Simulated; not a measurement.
# Si3N4 (I-43d): a many-body input that goes wrong, and its mend

What is wrong with this input for Si3N4 (I-43d)?

Method: G0W0 on LDA, plane waves, PAW.

## 1. The structure

Symmetry: I-43d, No. 220, cubic system. The conventional cell has a = 6.475 Å, b = 6.475 Å, c = 6.475 Å, α = 90.00°, β = 90.00°, γ = 90.00°. Nearest to Si lie 4 N at 1.75 Å. N has 3 Si at 1.75 Å nearest. Farther neighbours and most contacts between anions are not listed.

Structure file:

```xyz
14
Lattice="-3.2374 3.2374 3.2374 3.2374 -3.2374 3.2374 3.2374 3.2374 -3.2374" Properties=species:S:1:pos:R:3 pbc="T T T"
Si    2.4280    3.2374   -1.6187
Si   -1.6187    2.4280    3.2374
Si    0.8093    3.2374    1.6187
Si    1.6187    0.8093    3.2373
Si    3.2374   -1.6187    2.4280
Si    3.2374    1.6187    0.8093
N     1.8220    1.8220    1.8220
N     0.2033   -0.2033    3.0340
N     1.4154    4.6527   -1.4154
N     3.0340    0.2033   -0.2033
N    -1.4154    1.4154    4.6527
N     0.2033    0.2033    0.2033
N     4.6527   -1.4154    1.4154
N    -0.2033    3.0340    0.2033
```

The cell and positions come from the Crystallography Open Database and are kept as given unless a step says otherwise. This is not the form that Si3N4 usually takes at ambient conditions. The default PAW set here is soft_2. Its files were made with PBE.

## 2. First try

The input, input.yaml:

```yaml
crystal:
  lattice:
    - [-3.23735, 3.23735, 3.23735]
    - [3.23735, -3.23735, 3.23735]
    - [3.23735, 3.23735, -3.23735]
  atoms:
    - { symbol: Si, position: [0.25, 0.125, 0.875] }
    - { symbol: Si, position: [0.875, 0.25, 0.125] }
    - { symbol: Si, position: [0.75, 0.375, 0.625] }
    - { symbol: Si, position: [0.625, 0.75, 0.375] }
    - { symbol: Si, position: [0.125, 0.875, 0.25] }
    - { symbol: Si, position: [0.375, 0.625, 0.75] }
    - { symbol: "N", position: [0.5628, 0.5628, 0.5628] }
    - { symbol: "N", position: [0.4372, 0.5, 0.0] }
    - { symbol: "N", position: [0.5, 0.0, 0.9372] }
    - { symbol: "N", position: [0.0, 0.4372, 0.5] }
    - { symbol: "N", position: [0.9372, 0.5, 0.0] }
    - { symbol: "N", position: [0.0628, 0.0628, 0.0628] }
    - { symbol: "N", position: [0.0, 0.9372, 0.5] }
    - { symbol: "N", position: [0.5, 0.0, 0.4372] }
kpoints:
  mp_grid: { grid: [2, 2, 2] }
hamiltonian:
  xc: lda
scf:
  occupations: { method: fermi_dirac, width: 1.0 }
gw:
  n_empty_bands: 143
  ecut_chi: 60
  qp_bands: [v4, c4]
  qp_kpoints: band_edges
  screening: { model: contour_deformation }
```

Run with:

```console
$ dft run input.yaml --threads 3 --pin off --max-ram 92160MiB --backend cuda --events-out ev --progress --plain --runs-dir out --devices 1 --max-vram 13GiB
```

Numbers of over 12 decimals in the logs are rounded to 6 here.

Log:

```text
band count auto-derived: 63 (N_el = 64.0; filled up to band 32; 46 by the electrons, moments and atoms)
GPUs: using 1 of 1 available (devices: 1).
Engine: dft, x86_64-unknown-linux-gnu
Pseudopotentials: kind: paw
Pseudopotential: Si, paw, valence charge 4, recommended cutoff 420 eV (normal), Si.paw
Pseudopotential: N, paw, valence charge 5, recommended cutoff 420 eV (normal), N.paw
Functional definition: SPW92
  exchange = slater_x
  correlation = pw_c
device memory: the entry about to start is reckoned to put 3.1 GiB on a device that reports 49.2 GiB free (of which the cap on the GPU budget leaves the run 13.0 GiB)
GPU FFT provider: cuFFT
GPU libraries: cuBLAS 13.8.2, cuFFT 12.4.0, cuSOLVER 12.3.4
Crystal: 14 atoms, lattice volume = 135.715 Å³
Basis set: ecut = 420 eV, 2659 PW (Γ)
Bands: 63, of which v1, the nominal top of the filled ones, is band 32 counted from 1 (31 counted from 0)
Symmetry: 24 space group operations
Space group: I-43d (ITA 220), of the structure as read, at distance tolerance 5.1e-5 Å
k-points: 3 of 8
Non-local potential: Si, projectors of the file, l = 0: 2, l = 1: 2, l = 2: 2
Non-local potential: N, projectors of the file, l = 0: 2, l = 1: 2, l = 2: 1
PAW form: soft (Blöchl's): semilocal exchange-correlation on the pseudo side does not see the compensation charge
PAW frozen core: Si, regenerated for the run's functional, and the local potential with it (the file was generated under x = pbe(κ = 0.804, μ = 0.219515), c = pbe(β = 0.066725))
PAW frozen core: N, regenerated for the run's functional, and the local potential with it (the file was generated under x = pbe(κ = 0.804, μ = 0.219515), c = pbe(β = 0.066725))
PAW one-centre angular grid: Si, 110 points (default); XC on 64 Gauss nodes
PAW one-centre angular grid: N, 110 points (default); XC on 64 Gauss nodes
Initial density: superposition of atomic densities (neutral atoms: chi_scale 0, normalization atom), corrected by the library's trained network
Initial wavefunctions: pseudopotential atomic-orbital guess
GPU buffer pool allocated for 64000 grid points (all kernels)
GPU transforms: local potential and band sums: pruned to the plane-wave sphere, on 40×40×40
Functional: x = slater, c = lda
SCF iter   1: F=—  HF=-6660.792256 eV  |F-HF|=—  |Δ(HF+E_count)|=         —  Δρ=1.91e-2  dr2=4.90e-1  ethr=1.77e-3  ⟨swp⟩=6.3  Hψ=877  notcnv=0
preconditioner: auto → Resta (q_TF=auto, 2.407 Å⁻¹)  ε∞=3.4  [insulator: Δε(μ)=4.331 eV  Ē_g=16.604 eV  σ=1.000 eV  W_gap=0.79  n_scr=42 (ndim 8)  ℏωp=25.5 eV  f_vac=0.000  D(μ)=1.23/eV (n_scr^D=0)  ε∞_Penn≈3.4]
SCF iter   2: F=—  HF=-6660.678008 eV  |F-HF|=—  |Δ(HF+E_count)|=   1.14e-1  Δρ=8.26e-3  dr2=9.16e-2  ethr=7.65e-4  ⟨swp⟩=1.0  Hψ=219  notcnv=0
SCF iter   3: F=—  HF=-6660.650289 eV  |F-HF|=—  |Δ(HF+E_count)|=   2.77e-2  Δρ=1.19e-3  dr2=1.69e-3  ethr=1.43e-4  ⟨swp⟩=2.3  Hψ=271  notcnv=0
SCF iter   4: F=—  HF=-6660.649879 eV  |F-HF|=—  |Δ(HF+E_count)|=   4.10e-4  Δρ=1.64e-4  dr2=2.74e-5  ethr=2.64e-6  ⟨swp⟩=2.0  Hψ=321  notcnv=0
SCF iter   5: F=—  HF=-6660.649877 eV  |F-HF|=—  |Δ(HF+E_count)|=   2.02e-6  Δρ=2.43e-5  dr2=7.49e-7  ethr=4.28e-8  ⟨swp⟩=2.7  Hψ=304  notcnv=0
SCF iter   6: F=-6660.649877 eV  HF=-6660.649877 eV  |F-HF|=5.98e-10  |Δ(HF+E_count)|=   9.88e-8  Δρ=1.89e-6  dr2=2.60e-9  ethr=1.56e-10  ⟨swp⟩=6.0  Hψ=530  notcnv=0
SCF 1 converged in 6 iterations: F = -6660.649877 eV  dr2 = 2.60e-9
[...]
device memory: the entry about to start is reckoned to put 4.0 GiB on a device that reports 52.4 GiB free (of which the cap on the GPU budget leaves the run 13.0 GiB)
NSCF: frozen V_eff on 3 k-points
[...]
device memory: the entry about to start is reckoned to put 3.9 GiB on a device that reports 52.4 GiB free (of which the cap on the GPU budget leaves the run 13.0 GiB)
NSCF: frozen V_eff on 3 k-points
SCF converged after 6 iterations
Free energy (F): -6660.649877 eV
Harris-Foulkes:  -6660.649877 eV  (|F-HF|=5.98e-10)
Internal energy: -6655.636787 eV  (E = F + TS)
E sigma→0 (E₀):  -6658.143332 eV
Entropy (-TS):   -5.013090 eV (-358.078 meV/atom)
Fermi energy:    11.195461 eV
--- Per-component energies (eV) ---
  E_band       = 123.393652
  E_kinetic    = 1344.725899
  E_local      = -1756.594039  (includes V_loc(G=0)·N_el)
  E_nonlocal   = 527.328428
  E_hartree    = 549.463316
  E_xc         = -816.699160
  E_vxc        = -907.192806  (∫ρ·V_xc dr)
  E_paw        = -3866.705787  (= ΣΔE_a)
  E_vpaw       = -183.802166  (= ΣTr[D̂ρ^β])
  E_aug_tail   = 0.000793  (compensation charges beyond the density's cutoff)
  E_ewald      = -2638.302572
  E_core_change = 1.146337  (= ΣΔE_core)
  E_smearing   = -5.013090  (= −TS)
  E_closure    = 0.000000  (closes the sum)
  Σ components = -6660.649877   (vs F -6660.649877, Δ=0.00e0)
--- Band table (eV) ---
  k-point 0: bands = [... 28 lower, 8.7928, 8.7928, 8.7928, 8.8853, 13.5126, 13.5126, 13.6000, 13.6000, ... 27 higher]
  k-point 1: bands = [... 28 lower, 7.6669, 7.6669, 8.9364, 8.9364, 13.8519, 13.8519, 14.8772, 14.8772, ... 27 higher]
  k-point 2: bands = [... 28 lower, 7.0365, 7.0365, 7.7368, 7.7368, 14.2940, 14.2940, 14.2940, 14.2940, ... 27 higher]
```

Wall time 6.5 s (1 × NVIDIA H100 80GB HBM3 (shared by 6 runs) with 3 threads of AMD EPYC 7R13 (Zen 3), shared host); peak memory 0.94 GiB.

**What went wrong?**

The self-consistent loop converged; the step after it was not made.

The fault: smeared occupations of electronvolts. A wide smearing fills conduction states and empties valence ones, so the start is no longer the insulator.

## 3. A better input

Now the one-shot GW correction: screening in the RPA, then the self-energy of the levels asked for.

Edit input.yaml of step 2 so:

```diff
@@ -25,6 +25,6 @@
 scf:
-  occupations: { method: fermi_dirac, width: 1.0 }
+  occupations: { method: fixed }
 gw:
-  n_empty_bands: 143
-  ecut_chi: 60
+  n_empty_bands: 289
+  ecut_chi: 96
   qp_bands: [v4, c4]
```

Log:

```text
GPUs: using 1 of 1 available (devices: 1).
[...]
GPU FFT provider: cuFFT
GPU libraries: cuBLAS 13.8.2, cuFFT 12.4.0, cuSOLVER 12.3.4
Crystal: 14 atoms, lattice volume = 135.715 Å³
Basis set: ecut = 420 eV, 2659 PW (Γ)
Bands: 46, of which v1, the nominal top of the filled ones, is band 32 counted from 1 (31 counted from 0)
Symmetry: 24 space group operations
[...]
k-points: 3 of 8
[...]
GPU buffer pool allocated for 64000 grid points (all kernels)
[...]
SCF iter   1: F=—  HF=-6659.430919 eV  |F-HF|=—  |Δ(HF+E_count)|=         —  Δρ=1.03e-2  dr2=1.44e-1  ethr=1.77e-3  ⟨swp⟩=5.0  Hψ=570  notcnv=0  defer=28
[...]
SCF iter   6: F=-6659.386125 eV  HF=-6659.386125 eV  |F-HF|=1.43e-9  |Δ(HF+E_count)|=   3.76e-9  Δρ=3.26e-6  dr2=1.26e-8  ethr=1.56e-10  ⟨swp⟩=11.0  Hψ=579  notcnv=0
SCF 1 converged in 6 iterations: F = -6659.386125 eV  dr2 = 1.26e-8
[...]
0    29      8.9026   -21.7386     3.5133   -17.7847  0.7870     8.4605     8.4621  root
     0    30      8.9026   -21.7386     3.5133   -17.7847  0.7870     8.4605     8.4621  root
     0    31      8.9026   -21.7386     3.5133   -17.7847  0.7870     8.4605     8.4621  root
     0    32      9.0035   -21.8525     3.6245   -17.7631  0.7864     8.5367     8.5385  root
     0    33     13.5134    -6.8379    -4.4455   -12.3712  0.8285    14.6098    14.6013  root
     0    34     13.5134    -6.8379    -4.4455   -12.3712  0.8285    14.6098    14.6013  root
     0    35     13.6174    -8.7281    -4.4713   -14.3833  0.8202    14.8116    14.8013  root
     0    36     13.6174    -8.7281    -4.4713   -14.3833  0.8202    14.8116    14.8013  root
[...]
2    33     14.2977    -6.7803    -4.6710   -12.5575  0.8244    15.4136    15.4040  root
     2    34     14.2977    -6.7803    -4.6710   -12.5575  0.8244    15.4136    15.4040  root
     2    35     14.2977    -6.7803    -4.6710   -12.5575  0.8244    15.4136    15.4040  root
     2    36     14.2977    -6.7803    -4.6710   -12.5575  0.8244    15.4136    15.4040  root
[key lines of the parts left out:]
SCF converged after 6 iterations
Free energy (F): -6659.386125 eV
Fermi energy:    9.051965 eV
```

Run time: 9.3 s. Hardware: 1 × NVIDIA H100 80GB HBM3 (shared by 6 runs) with 3 threads; peak memory 1.1 GiB.

This step gave:

```yaml
bands_summed: 321
rpa_eps_infinity_on_this_mesh_eigenvalues: 4.736, 4.736, 4.736
plane_waves_in_the_screening_matrix: 321
q_points_in_the_mesh: 8
g0w0_gap_on_the_mesh: 5.980 eV
k_of_the_valence_top: 0, 0, -0.5
k_of_the_conduction_bottom: 0, 0, 0
starting_gap_on_the_mesh: 4.461 eV
z_at_the_valence_top: 0.7869
z_at_the_conduction_bottom: 0.8285
least_direct_g0w0_gap_on_the_computed_points: 6.063 eV
```

The gap on the mesh goes from 4.46 eV to 5.98 eV, a correction of +1.52 eV. Between the two edge states, bare exchange in place of the xc potential would open the gap by 9.52 eV, and correlation takes back 8.00 eV.

## 4. Results

```json
{
  "first try": "the many-body step was refused after 6.5 s",
  "better run": "G0W0 gap on the mesh 5.98 eV (2×2×2 mesh, 289 empty bands, screening to 96 eV)"
}
```

The second run differs in: empty bands, screening cutoff (eV) and smearing (eV). Bands and cutoff are finite, so the gap is not at the basis limit. The miss can reach some tenths of an eV and take either sign; the mesh is an error of its own. The 2×2×2 mesh is coarse for this cell (its supercell is 11 Å along the shortest edge). The RPA ε∞ on it, from the LDA start, is 4.74; such meshes misread the long-range screening, most where the gap is narrow.

[Paths, hosts, dates, memory and timing lines, banners, echoed tables and standing remarks are left out of the program output.]

[Logs are printed without paths, hosts, clocks, repeated set-up lines and the standing remarks that a program may print on its own settings, such as how far it seeks lower states.]

[Runs of the session that timed out or met a known fault of the program may be left out.]

[Cells called generated may have been cut or substituted from an entry of the Crystallography Open Database or the Materials Project.]

[Hosts, paths, dates, database ids (printed as entryN), source tags and the programs' standing remarks are cut or masked in the printed files.]
